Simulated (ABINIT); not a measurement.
# CsPbCl3 (Pm-3m): G0W0 with and without spin-orbit coupling

Is the spin-orbit change of the gap of CsPbCl3 (Pm-3m) the same in DFT and in GW?

Calculated with ABINIT 10.8.3; PBE and many-body steps on it, plane waves.

This is a report of a sequence of runs, with most program output left out.

**1. Set-up**

The structure is cubic, space group Pm-3m (No. 221). The conventional cell has a = 5.605 Å, b = 5.605 Å, c = 5.605 Å, α = 90.00°, β = 90.00°, γ = 90.00°. Cs has 12 Cl at 3.96 Å nearest. Nearest to Pb lie 6 Cl at 2.80 Å. Nearest to Cl lie 2 Pb at 2.80 Å and 4 Cs at 3.96 Å. Farther neighbours and most contacts between anions are not listed.

The cell and positions come from the Crystallography Open Database and are kept as given unless a step says otherwise. Spin-orbit coupling is left out unless a step names it.

**2. Empty states on the mesh, 2×2×2 mesh, 202 bands**

This step: ABINIT 10.8.3; DFT, PBE, plane waves, norm-conserving pseudopotentials.

The sums over transitions need many empty states on a uniform mesh; this step solves for them.

File run.abi:

```
acell 3*1.0 Angstrom
rprim 
  5.605000000000 0.000000000000 0.000000000000
  0.000000000000 5.605000000000 0.000000000000
  0.000000000000 0.000000000000 5.605000000000
ntypat 3
znucl 55 82 17
natom 5
typat 1 2 3 3 3
xred 
  0.000000000000 0.000000000000 0.000000000000
  0.500000000000 0.500000000000 0.500000000000
  0.500000000000 0.500000000000 0.000000000000
  0.000000000000 0.500000000000 0.500000000000
  0.500000000000 0.000000000000 0.500000000000
pp_dirpath "pseudos"
pseudos "Cs.upf, Pb.upf, Cl.upf"
ecut 32
ngkpt 2 2 2
nshiftk 1
shiftk 0 0 0
kptopt 1
chksymbreak 0
iscf -2
irdden 1
istwfk *1
nband 202
nbdbuf 18
tolwfr 1e-09
nstep 60
prtvol 0
indata_prefix "in"
outdata_prefix "out"
tmpdata_prefix "tmp"
```

The run is started by

```sh
OMP_NUM_THREADS=1 mpirun -n 4 abinit run.abi > log
```

The job ended after 1.8 min (4 MPI ranks of Arm Neoverse V1, shared host; peak memory 0.53 GiB; 7.3 min of CPU time).

This step gave:

```yaml
gap: 1.932 eV
k_of_the_valence_top: 0.5, 0.5, 0.5
k_of_the_conduction_bottom: 0.5, 0.5, 0.5
least_direct_gap: 1.932 eV
k_points_computed: 4
lowest_point_of_the_top_converged_band_above_the_valence_top: 46.75 eV
```

On this mesh the gap is 1.932 eV.

The density comes from a self-consistent run that is not shown.

**3. Screening, 2×2×2 mesh, 184 bands, screening to 119.7 eV**

The RPA dielectric matrix is built and inverted for each q.

This step: RPA screening on PBE, plane waves, norm-conserving pseudopotentials.

run.abi: that of step 2 with these lines changed.

```diff
@@ -23,10 +23,11 @@
 chksymbreak 0
-iscf -2
-irdden 1
 istwfk *1
-nband 202
-nbdbuf 18
-tolwfr 1e-09
-nstep 60
-prtvol 0
+occopt 1
+irdwfk 1
+optdriver 3
+nband 184
+ecuteps 4.4
+inclvkb 0
+awtr 1
+symchi 1
 indata_prefix "in"
```

Wall time 32 s (4 MPI ranks); peak memory 1.6 GiB; 2.1 min of CPU time.

Numbers from this step:

* ε∞ with local fields, on this mesh, along the program's q direction: 7.401
* the same without local fields: 8.462
* plasma frequency: 20.18 eV
* plane waves in the screening matrix: 515

Local fields lower ε∞ by 13 %. On a Γ-centred mesh this coarse the value itself is usually too large, while a short band sum pulls it down.

**4. Scalar-relativistic**

The self-energy is evaluated for the states that the input lists, and the levels follow from it, in one-shot runs by the linearised quasiparticle equation.

This step: G0W0 on PBE, plane waves, norm-conserving pseudopotentials.

run.abi: that of step 3 with these lines changed.

```diff
@@ -26,8 +26,17 @@
 irdwfk 1
-optdriver 3
+optdriver 4
 nband 184
+gwcalctyp 0
+ecutsigx 32
+symsigma 1
+nkptgw 2
+kptgw 
+  0.5000000000 0.5000000000 0.5000000000
+  0.0000000000 0.0000000000 0.0000000000
+bdgw 
+  23 29
+  24 29
 ecuteps 4.4
-inclvkb 0
-awtr 1
-symchi 1
+irdscr 1
+ppmodel 1
 indata_prefix "in"
```

Run time: 35 s. Hardware: 4 MPI ranks; peak memory 1.7 GiB.

Numbers from this step:

* G0W0 gap on the points computed: 3.182 eV
* starting gap on the mesh: 1.932 eV
* k of the valence top: 0.5, 0.5, 0.5
* k of the conduction bottom: 0.5, 0.5, 0.5
* Z at the valence top: 0.796
* Z at the conduction bottom: 0.824
* least direct G0W0 gap on the computed points: 3.182 eV

The gap on the mesh goes from 1.93 eV to 3.18 eV, a correction of +1.25 eV.

**5. Empty states on the mesh, 2×2×2 mesh, 404 bands**

This step: DFT, PBE with spin-orbit coupling, plane waves, norm-conserving pseudopotentials.

run.abi: that of step 4 with these lines changed.

```diff
@@ -18,2 +18,3 @@
 ecut 32
+nspinor 2
 ngkpt 2 2 2
@@ -23,20 +24,10 @@
 chksymbreak 0
+iscf -2
+irdden 1
 istwfk *1
-occopt 1
-irdwfk 1
-optdriver 4
-nband 184
-gwcalctyp 0
-ecutsigx 32
-symsigma 1
-nkptgw 2
-kptgw 
-  0.5000000000 0.5000000000 0.5000000000
-  0.0000000000 0.0000000000 0.0000000000
-bdgw 
-  23 29
-  24 29
-ecuteps 4.4
-irdscr 1
-ppmodel 1
+nband 404
+nbdbuf 36
+tolwfr 1e-09
+nstep 60
+prtvol 0
 indata_prefix "in"
```

Elapsed: 15 min, on 4 MPI ranks; peak memory 1.1 GiB.

Numbers from this step:

| Property | Result |
| --- | --- |
| gap | 0.6966 eV |
| k of the valence top | 0.5, 0.5, 0.5 |
| k of the conduction bottom | 0.5, 0.5, 0.5 |
| least direct gap | 0.6966 eV |
| k points computed | 4 |
| lowest point of the top converged band, above the valence top | 46.63 eV |

On this mesh the gap is 0.697 eV.

The density comes from a self-consistent run that is not shown, made with spin-orbit coupling and fully relativistic files.

**6. Screening, 2×2×2 mesh, 368 bands, screening to 119.7 eV**

This step: RPA screening on PBE with spin-orbit coupling, plane waves, norm-conserving pseudopotentials.

run.abi: that of step 5 with these lines changed.

```diff
@@ -24,10 +24,11 @@
 chksymbreak 0
-iscf -2
-irdden 1
 istwfk *1
-nband 404
-nbdbuf 36
-tolwfr 1e-09
-nstep 60
-prtvol 0
+occopt 1
+irdwfk 1
+optdriver 3
+nband 368
+ecuteps 4.4
+inclvkb 0
+awtr 1
+symchi 1
 indata_prefix "in"
```

Wall time 4.1 min (4 MPI ranks); peak memory 5.2 GiB; 16 min of CPU time.

This step gave:

- ε∞ with local fields, on this mesh, along the program's q direction: 23.85
- the same without local fields: 26.50
- plasma frequency: 20.18 eV
- plane waves in the screening matrix: 515

**7. With spin-orbit coupling**

This step: G0W0 on PBE with spin-orbit coupling, plane waves, norm-conserving pseudopotentials.

run.abi: that of step 6 with these lines changed.

```diff
@@ -27,8 +27,17 @@
 irdwfk 1
-optdriver 3
+optdriver 4
 nband 368
+gwcalctyp 0
+ecutsigx 32
+symsigma 0
+nkptgw 2
+kptgw 
+  0.5000000000 0.5000000000 0.5000000000
+  0.0000000000 0.0000000000 0.0000000000
+bdgw 
+  47 58
+  49 58
 ecuteps 4.4
-inclvkb 0
-awtr 1
-symchi 1
+irdscr 1
+ppmodel 1
 indata_prefix "in"
```

Elapsed: 7.3 min, on 4 MPI ranks; peak memory 4.3 GiB; 29 min of CPU time.

Numbers from this step:

```yaml
g0w0_gap_on_the_points_computed: 1.871 eV
starting_gap_on_the_mesh: 0.6966 eV
k_of_the_valence_top: 0.5, 0.5, 0.5
k_of_the_conduction_bottom: 0.5, 0.5, 0.5
z_at_the_valence_top: 0.784
z_at_the_conduction_bottom: 0.812
least_direct_g0w0_gap_on_the_computed_points: 1.871 eV
```

Against G0W0 in ABINIT (2×2×2 mesh, 184 bands, screening to 119.7 eV, Godby-Needs plasmon pole), the gap moves by −1.311 eV.

**8. The runs together**

Times are wall times on 4 MPI ranks of Arm Neoverse V1, shared host, good to a factor of about two. A run's time includes the screening step that it read.

| run | mesh | bands | screening cutoff (eV) | DFT gap (eV) | gap on the mesh (eV) | direct (eV) | ε∞ used | time |
| --- | --- | --- | --- | --- | --- | --- | --- | --- |
| scalar-relativistic | 2×2×2 | 184 | 119.7 | 1.932 | 3.182 | 3.182 | 7.40 | 67 s |
| with spin-orbit coupling | 2×2×2 | 368 | 119.7 | 0.697 | 1.871 | 1.871 | 23.85 | 11 min |

**9. What came out**

| Property | Result |
| --- | --- |
| scalar-relativistic | 3.182 eV |
| with spin-orbit coupling | 1.871 eV |
| known limits | not at the basis limit; screening head approximate; no spin-orbit coupling in some runs; coarse k mesh |

What this shows: With spin-orbit coupling: −1.311 eV against scalar-relativistic, −1.235 eV of it in the start. Bands and cutoff are finite, so the gap is not at the basis limit. The miss can reach some tenths of an eV and take either sign; the mesh is an error of its own. In the G0W0 runs levels were corrected at 2 k points alone, so a gap called «on the mesh» is the least over those, and an edge elsewhere would be missed. The 2×2×2 mesh is coarse for this cell, which bears on the long-range parts of exchange and screening. Where an edge is built on 6p states of lead, bismuth or thallium, scalar-relativistic gaps usually stand too wide, by a few tenths to over one eV. This is the ideal cubic cell; many perovskites, halides above all, are cubic only on average, and local tilts or off-centring can widen the gap. The long-wavelength limit of the screening leaves out the non-local commutator, which shifts ε∞.

[Paths, hosts, dates, memory and timing lines, banners, echoed tables and standing remarks are left out of the program output.]

[Logs are printed without paths, hosts, clocks, repeated set-up lines and the standing remarks that a program may print on its own settings, such as how far it seeks lower states.]

[Runs of the session that timed out or met a known fault of the program may be left out.]

[Hosts, paths, dates, database ids (printed as entryN), source tags and the programs' standing remarks are cut or masked in the printed files.]

[G0W0 gaps are taken among the corrected bands and points alone; a level outside them can change the order at an edge.]

[Where the unnamed code stands beside ABINIT at settings called matched, ABINIT's density can come from a denser mesh and the files from another edition; pairs whose starting gaps differed by over 0.03 eV were left out, so agreement reads better than it is.]
